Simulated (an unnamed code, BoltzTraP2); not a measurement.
**Carriers in NaNiO2**

Wanted: the gap, valleys, effective masses and constant-relaxation-time transport of NaNiO2.

Method: DFT PBEsol+U, scalar-relativistic, plane waves, PAW, in the unnamed code.

## 1. Starting point

The structure is monoclinic, space group C2/m (No. 12). The conventional cell has a = 5.330 Å, b = 2.860 Å, c = 5.590 Å, α = 90.00°, β = 110.50°, γ = 90.00°. Nearest to Na lie 6 O at 2.29 to 2.34 Å. Nearest to Ni lie 6 O at 1.95 to 2.17 Å. Nearest to O lie 3 Ni at 1.95 to 2.17 Å and 3 Na at 2.29 to 2.34 Å. Farther neighbours and most contacts between anions are not listed.

## 2. A first look on a coarse mesh

A coarse mesh with broad smearing shows cheaply whether there is a gap and how far the cell is from rest, and whether the moments survive. The later settings follow from it.

Contents of input.yaml:

```yaml
crystal:
  lattice:
    - [2.665, -1.43, 0.0]
    - [2.665, 1.43, 0.0]
    - [-1.957659, 0.0, 5.235998]
  atoms:
    - { symbol: Na, position: [0.5, 0.5, 0.5] }
    - { symbol: Ni, position: [0.0, 0.0, 0.0], spin: 2.0 }
    - { symbol: O, position: [0.278, 0.278, 0.795] }
    - { symbol: O, position: [0.722, 0.722, 0.205] }
kpoints:
  mp_grid: { grid: [8, 8, 4] }
hamiltonian:
  xc: pbesol
  hubbard: { sites: [{ species: Ni, l: d, u_eff: 6.2 }] }
scf:
  occupations: { method: gaussian, width: 0.1 }
  lower_state_search: "off"
output:
  forces: true
  stress: true
  eigenvalues: true
  populations: true
magnetization:
  spin_polarized: true
```

Run with:

```bash
> dft run input.yaml --threads 2 --pin off --max-ram 5120MiB --backend cpu --events-out ev --progress --plain --runs-dir out
```

Numbers of over 12 decimals in the logs are rounded to 6 here.

The log of the run:

```text
Na: projections on atomic orbitals take those of the free atom [He] 2s2 2p6 3s1, of charge +0.00 (hamiltonian.pseudopotentials.projection_atoms); the dataset's partial waves leave at most 1.8e-8 of an orbital's norm unspanned inside its sphere
Ni: projections on atomic orbitals take those of the free atom [Ne] 3s2 3p6 3d8 4s2, of charge +0.00 (hamiltonian.pseudopotentials.projection_atoms); the dataset's partial waves leave at most 1.6e-6 of an orbital's norm unspanned inside its sphere
O: projections on atomic orbitals take those of the free atom [He] 2s2 2p4, of charge +0.00 (hamiltonian.pseudopotentials.projection_atoms); the dataset's partial waves leave at most 1.9e-8 of an orbital's norm unspanned inside its sphere
Engine: dft, x86_64-unknown-linux-gnu
Pseudopotentials: kind: paw
Pseudopotential: Na, paw, valence charge 9, recommended cutoff 420 eV (normal), Na.paw
Pseudopotential: Ni, paw, valence charge 18, recommended cutoff 420 eV (normal), Ni.paw
Pseudopotential: O, paw, valence charge 6, recommended cutoff 420 eV (normal), O.paw
Functional definition: PBEsol
  exchange = pbesol_x
  correlation = pbesol_c
Crystal: 4 atoms, lattice volume = 39.908 Å³
Basis set: ecut = 420 eV, 775 PW (Γ), exchange–correlation on 48×48×80 points (8 copies of the dense FFT grid, shifted against one another)
Bands: 25, of which v1, the nominal top of the filled ones, is band 20 counted from 1 (19 counted from 0)
Symmetry: 4 space group operations
Space group: C2/m (ITA 12), of the structure as read, at distance tolerance 3.4e-5 Å
Magnetic group: BNS 12.58 (UNI 65), of the structure as read, at distance tolerance 3.4e-5 Å
k-points: 78 of 256
Non-local potential: Na, projectors of the file, l = 0: 3, l = 1: 2, l = 2: 1
Non-local potential: Ni, projectors of the file, l = 0: 3, l = 1: 2, l = 2: 3, l = 3: 1
Non-local potential: O, projectors of the file, l = 0: 2, l = 1: 2, l = 2: 1
PAW form: soft (Blöchl's): semilocal exchange-correlation on the pseudo side does not see the compensation charge
PAW frozen core: Na, regenerated for the run's functional, and the local potential with it (the file was generated under x = pbe(κ = 0.804, μ = 0.219515), c = pbe(β = 0.066725))
PAW frozen core: Ni, regenerated for the run's functional, and the local potential with it (the file was generated under x = pbe(κ = 0.804, μ = 0.219515), c = pbe(β = 0.066725))
PAW frozen core: O, regenerated for the run's functional, and the local potential with it (the file was generated under x = pbe(κ = 0.804, μ = 0.219515), c = pbe(β = 0.066725))
PAW one-centre angular grid: Na, 110 points (default); XC on 64 Gauss nodes
PAW one-centre angular grid: Ni, 590 points (default); XC on 64 Gauss nodes
PAW one-centre angular grid: O, 110 points (default); XC on 64 Gauss nodes
Initial density: superposition of atomic densities (chi_scale 0.1, normalization cell, long waves kept (reshape's long-wave potential 0.10 eV rms))
Starting moments: Σ|m| = 2 μB on 1 of 4 sites
Initial wavefunctions: pseudopotential atomic-orbital guess
Functional: x = pbesol(κ = 0.804, μ = 0.123457), c = pbesol(β = 0.046)
SCF iter   1: F=—  HF=-8401.793096 eV  |F-HF|=—  |Δ(HF+E_count)|=         —  Δρ=2.63e-1 (↑7.57e-2 ↓2.63e-1)  dr2=3.12e1  dr2_m=4.22e0  M=0.909 μB ∫|m|=0.917 μB  β_m=0.30  ethr=3.10e-3  ⟨swp⟩=5.4  Hψ=14581  notcnv=0
preconditioner: auto → Kerker (q_TF=auto, 2.718 Å⁻¹)  [metal: Δε(μ)=0.015 eV  Ē_g=17.847 eV  σ=0.100 eV  W_gap=0.09  n_scr=16 (ndim 8)  ℏωp=31.7 eV  f_vac=0.000  D(μ)=2.62/eV (n_scr^D=28)]
spin=Collinear: Kerker preconditioning applied to the charge; magnetization (m = ρ↑ − ρ↓) channel mixes plain (no charge-response kernel on spin).
SCF iter   2: F=—  HF=-8398.497316 eV  |F-HF|=—  |Δ(HF+E_count)|=    3.30e0  Δρ=6.40e-2 (↑6.40e-2 ↓5.58e-2)  dr2=3.06e0  dr2_m=1.79e-1  M=2.026 μB ∫|m|=2.037 μB  β_m=0.30  ethr=3.10e-3  ⟨swp⟩=3.5  Hψ=9916  notcnv=0  defer=103
SCF iter   3: F=—  HF=-8398.609075 eV  |F-HF|=—  |Δ(HF+E_count)|=   1.12e-1  Δρ=7.32e-2 (↑5.79e-2 ↓7.32e-2)  dr2=8.06e-1  dr2_m=1.24e0  M=1.053 μB ∫|m|=1.356 μB  β_m=0.30  ethr=3.10e-3  ⟨swp⟩=2.8  Hψ=7773  notcnv=0  defer=112
Mixer restart at iter 3: flushing history
spin-set hold released at iteration 3 (the charge has settled, or the pull on large starting moments outlasts its swing): the magnetisation degrees of freedom join the quasi-Newton model from the next iteration; the mixer history was flushed
SCF iter   4: F=—  HF=-8399.046925 eV  |F-HF|=—  |Δ(HF+E_count)|=   4.38e-1  Δρ=5.01e-2 (↑5.01e-2 ↓4.66e-2)  dr2=5.06e-1  dr2_m=6.22e-1  M=1.000 μB ∫|m|=1.395 μB  β_m=0.65  ethr=2.07e-3  ⟨swp⟩=2.0  Hψ=5714  notcnv=0  defer=121
SCF iter   5: F=—  HF=-8399.830897 eV  |F-HF|=—  |Δ(HF+E_count)|=   7.84e-1  Δρ=2.30e-2 (↑2.03e-2 ↓2.30e-2)  dr2=4.50e-1  dr2_m=4.82e-3  M=1.000 μB ∫|m|=1.460 μB  β_m=0.59  ethr=1.30e-3  ⟨swp⟩=3.1  Hψ=8071  notcnv=0  defer=125
SCF iter   6: F=—  HF=-8399.760098 eV  |F-HF|=—  |Δ(HF+E_count)|=   7.08e-2  Δρ=1.75e-2 (↑1.28e-2 ↓1.75e-2)  dr2=4.07e-1  dr2_m=7.24e-3  M=1.000 μB ∫|m|=1.504 μB  β_m=0.60  ethr=1.15e-3  ⟨swp⟩=2.7  Hψ=8854  notcnv=0  defer=144
SCF iter   7: F=—  HF=-8399.715347 eV  |F-HF|=—  |Δ(HF+E_count)|=   4.48e-2  Δρ=8.49e-3 (↑5.03e-3 ↓8.49e-3)  dr2=1.15e-1  dr2_m=2.54e-3  M=1.000 μB ∫|m|=1.508 μB  β_m=0.68  ethr=1.04e-3  ⟨swp⟩=2.0  Hψ=4466  notcnv=0  defer=144
SCF iter   8: F=—  HF=-8399.696338 eV  |F-HF|=—  |Δ(HF+E_count)|=   1.90e-2  Δρ=2.76e-3 (↑2.76e-3 ↓1.86e-3)  dr2=1.45e-2  dr2_m=3.11e-4  M=1.000 μB ∫|m|=1.518 μB  β_m=0.84  ethr=2.95e-4  ⟨swp⟩=2.1  Hψ=5268  notcnv=0  defer=145
SCF iter   9: F=—  HF=-8399.692257 eV  |F-HF|=—  |Δ(HF+E_count)|=   4.08e-3  Δρ=1.23e-3 (↑1.23e-3 ↓9.86e-4)  dr2=1.75e-3  dr2_m=2.04e-4  M=1.000 μB ∫|m|=1.539 μB  β_m=0.80  ethr=3.71e-5  ⟨swp⟩=1.7  Hψ=4944  notcnv=0  defer=144
SCF iter  10: F=—  HF=-8399.691786 eV  |F-HF|=—  |Δ(HF+E_count)|=   4.71e-4  Δρ=8.74e-4 (↑5.16e-4 ↓8.74e-4)  dr2=6.77e-4  dr2_m=2.06e-5  M=1.000 μB ∫|m|=1.543 μB  β_m=0.90  ethr=4.50e-6  ⟨swp⟩=2.0  Hψ=5971  notcnv=0  defer=144
SCF iter  11: F=—  HF=-8399.691811 eV  |F-HF|=—  |Δ(HF+E_count)|=   2.49e-5  Δρ=1.56e-4 (↑1.14e-4 ↓1.56e-4)  dr2=2.22e-5  dr2_m=2.41e-6  M=1.000 μB ∫|m|=1.546 μB  β_m=0.95  ethr=1.74e-6  ⟨swp⟩=2.2  Hψ=4601  notcnv=0  defer=144
SCF iter  12: F=—  HF=-8399.691821 eV  |F-HF|=—  |Δ(HF+E_count)|=   1.04e-5  Δρ=9.02e-5 (↑9.02e-5 ↓4.91e-5)  dr2=3.67e-6  dr2_m=7.80e-7  M=1.000 μB ∫|m|=1.548 μB  β_m=0.96  ethr=5.70e-8  ⟨swp⟩=2.0  Hψ=6215  notcnv=0  defer=145
SCF iter  13: F=—  HF=-8399.691823 eV  |F-HF|=—  |Δ(HF+E_count)|=   2.03e-6  Δρ=4.64e-5 (↑4.64e-5 ↓3.58e-5)  dr2=5.03e-7  dr2_m=4.07e-7  M=1.000 μB ∫|m|=1.549 μB  β_m=0.98  ethr=9.40e-9  ⟨swp⟩=2.0  Hψ=6163  notcnv=0  defer=145
SCF iter  14: F=—  HF=-8399.691824 eV  |F-HF|=—  |Δ(HF+E_count)|=   9.61e-7  Δρ=3.19e-5 (↑5.58e-6 ↓3.19e-5)  dr2=3.07e-7  dr2_m=9.33e-8  M=1.000 μB ∫|m|=1.550 μB  β_m=0.99  ethr=1.29e-9  ⟨swp⟩=2.0  Hψ=6337  notcnv=0  defer=145
SCF iter  15: F=—  HF=-8399.691824 eV  |F-HF|=—  |Δ(HF+E_count)|=   1.90e-7  Δρ=2.05e-5 (↑8.28e-6 ↓2.05e-5)  dr2=2.11e-7  dr2_m=1.66e-8  M=1.000 μB ∫|m|=1.550 μB  β_m=0.99  ethr=7.87e-10  ⟨swp⟩=1.6  Hψ=4159  notcnv=0  defer=145
SCF iter  16: F=—  HF=-8399.691824 eV  |F-HF|=—  |Δ(HF+E_count)|=   1.66e-8  Δρ=1.26e-5 (↑1.26e-5 ↓1.01e-5)  dr2=1.51e-7  dr2_m=2.13e-9  M=1.000 μB ∫|m|=1.550 μB  β_m=0.94  ethr=5.42e-10  ⟨swp⟩=2.0  Hψ=6019  notcnv=0  defer=145
SCF iter  17: F=-8399.691824 eV  HF=-8399.691824 eV  |F-HF|=2.38e-8  |Δ(HF+E_count)|=   1.06e-8  Δρ=5.96e-6 (↑5.96e-6 ↓4.07e-6)  dr2=2.62e-8  dr2_m=7.57e-10  M=1.000 μB ∫|m|=1.550 μB  ethr=2.56e-10  ⟨swp⟩=6.4  Hψ=14248  notcnv=0
SCF 1 converged in 17 iterations: F = -8399.691824 eV  dr2 = 2.62e-8
  greatest PAW one-centre occupation: 1.001 electrons in one spin orbital (limit 2), on the Ni atom at site 1 (counted from 0), in its partial waves of l = 1
SCF converged after 17 iterations
Magnetization: 1.0000 μB (20.0000 up, 19.0000 down)
Absolute magnetization: 1.5567 μB (∫|ρ↑−ρ↓|, with the PAW one-centre terms)
Spin contamination: 0.1796 ħ² per cell (⟨S²⟩ above its minimum at these occupations)
Per-site moments (μB) at R_I (Å): [(0.000847385, 0.945011), (1.174588, 0.805007), (-0.103509, 0.805007), (-0.103509, 0.805007)]
Free energy (F): -8399.691824 eV
Harris-Foulkes:  -8399.691824 eV  (|F-HF|=2.38e-8)
Internal energy: -8399.690453 eV  (E = F + TS)
E sigma→0 (E₀):  -8399.691139 eV
Entropy (-TS):   -0.001372 eV (-0.343 meV/atom)
Fermi energy:    8.762469 eV
--- Per-component energies (eV) ---
  E_band       = -612.318282
  E_kinetic    = 744.757436
  E_local      = -6191.963835  (includes V_loc(G=0)·N_el)
  E_nonlocal   = 848.189293
  E_hartree    = 2487.943954
  E_xc         = -267.207982
  E_vxc        = -344.201137  (∫ρ·V_xc dr)
  E_hubbard    = 1.854390  (on-site DFT+U / exact-exchange correction)
  E_vhub       = -21.774847  (the Hubbard potential's part of the band-sum identity)
  E_paw        = -2147.770408  (= ΣΔE_a)
  E_vpaw       = -623.205057  (= ΣTr[D̂ρ^β])
  E_aug_tail   = 0.005088  (compensation charges beyond the density's cutoff)
  E_ewald      = -3875.820949
  E_core_change = 0.322558  (= ΣΔE_core)
  E_smearing   = -0.001372  (= −TS)
  E_closure    = 0.000000  (closes the sum)
  Σ components = -8399.691824   (vs F -8399.691824, Δ=0.00e0)
--- Forces (eV/Å), atoms counted from 1 ---
  atom   1  Na    -0.00000000     0.00000000     0.00000000
  atom   2  Ni     0.00000000     0.00000000     0.00000000
  atom   3  O      0.25395021     0.00000000     0.70629954
  atom   4  O     -0.25395021    -0.00000000    -0.70629954
  max |Σ_I F_I| component: 0.00e0 eV/Å
--- Stress (GPa, compression-positive) ---
       -1.993628       0.000000      -1.568077
        0.000000      -1.894101      -0.000000
       -1.568108      -0.000000      -3.532103
  P = ⅓ Tr σ = -2.4733 GPa (-24.733 kbar)
--- Band table (eV; the first three rows and the last of 156) ---
  k-point 0 ↑: bands = [... 16 lower, 7.5924, 7.7778, 7.8949, 8.7856, 9.7514, 13.1232, 16.8672, 19.1577, ... 1 higher]
  k-point 1 ↑: bands = [... 16 lower, 7.1081, 7.7416, 7.8378, 8.8293, 9.7864, 13.8681, 16.5325, 18.9445, ... 1 higher]
  k-point 2 ↑: bands = [... 16 lower, 6.4293, 7.7066, 7.7941, 8.8678, 9.8201, 15.3301, 15.3835, 18.7998, ... 1 higher]
  k-point 77 ↓: bands = [... 16 lower, 6.3338, 6.6418, 6.9605, 11.5907, 11.7729, 18.0851, 18.5552, 19.4621, ... 1 higher]
Occupation matrices written to <dir>
--- Löwdin populations: 4 sites ---
  site symbol       q [e]    m [muB]
     0     Na      8.2740     0.0079
     1     Ni     16.7803     1.2034
     2      O      6.8898    -0.1095
     3      O      6.8898    -0.1095
  spilling = 0.004259 (of n_electrons = 39.000000)
```

Run time: 3.3 s. Hardware: 2 threads of AMD EPYC 9R45, shared host; peak memory 0.53 GiB; 6.3 s of CPU time.

Numbers from this step:

- free energy: -8399.6918 eV
- energy at zero smearing: -8399.6911 eV
- smearing term TS: 0.001372 eV
- magnetization: 1.0000 μB
- absolute magnetization: 1.557 μB
- site moments: 8.47e-4, 1.175, -0.1035, -0.1035 μB
- pressure: -2.473 GPa
- energy per atom: -2099.9228 eV
- volume per atom: 9.977 Å³
- gap on the ground-state mesh: 0 eV

Site moment by atom:

```tsv
atom	site moment (μB)
Na1	0.00
Ni2	1.17
O3	-0.10
O4	-0.10
```

Force by atom:

```tsv
atom	x (eV/Å)	y (eV/Å)	z (eV/Å)	size
Na1	0.000	0.000	0.000	0.000
Ni2	0.000	0.000	0.000	0.000
O3	0.254	0.000	0.706	0.751
O4	-0.254	0.000	-0.706	0.751
```

The cell starts stretched (-2.5 GPa), and the mesh shows no gap.

(Part 1 of 4 ends here.)

[Launcher and loader lines and one remark on files are left out of these logs.]

[Logs are printed without paths, hosts, clocks, repeated set-up lines and the standing remarks that a program may print on its own settings, such as how far it seeks lower states.]

[Hosts, paths, dates, database ids (printed as entryN), source tags and the programs' standing remarks are cut or masked in the printed files.]
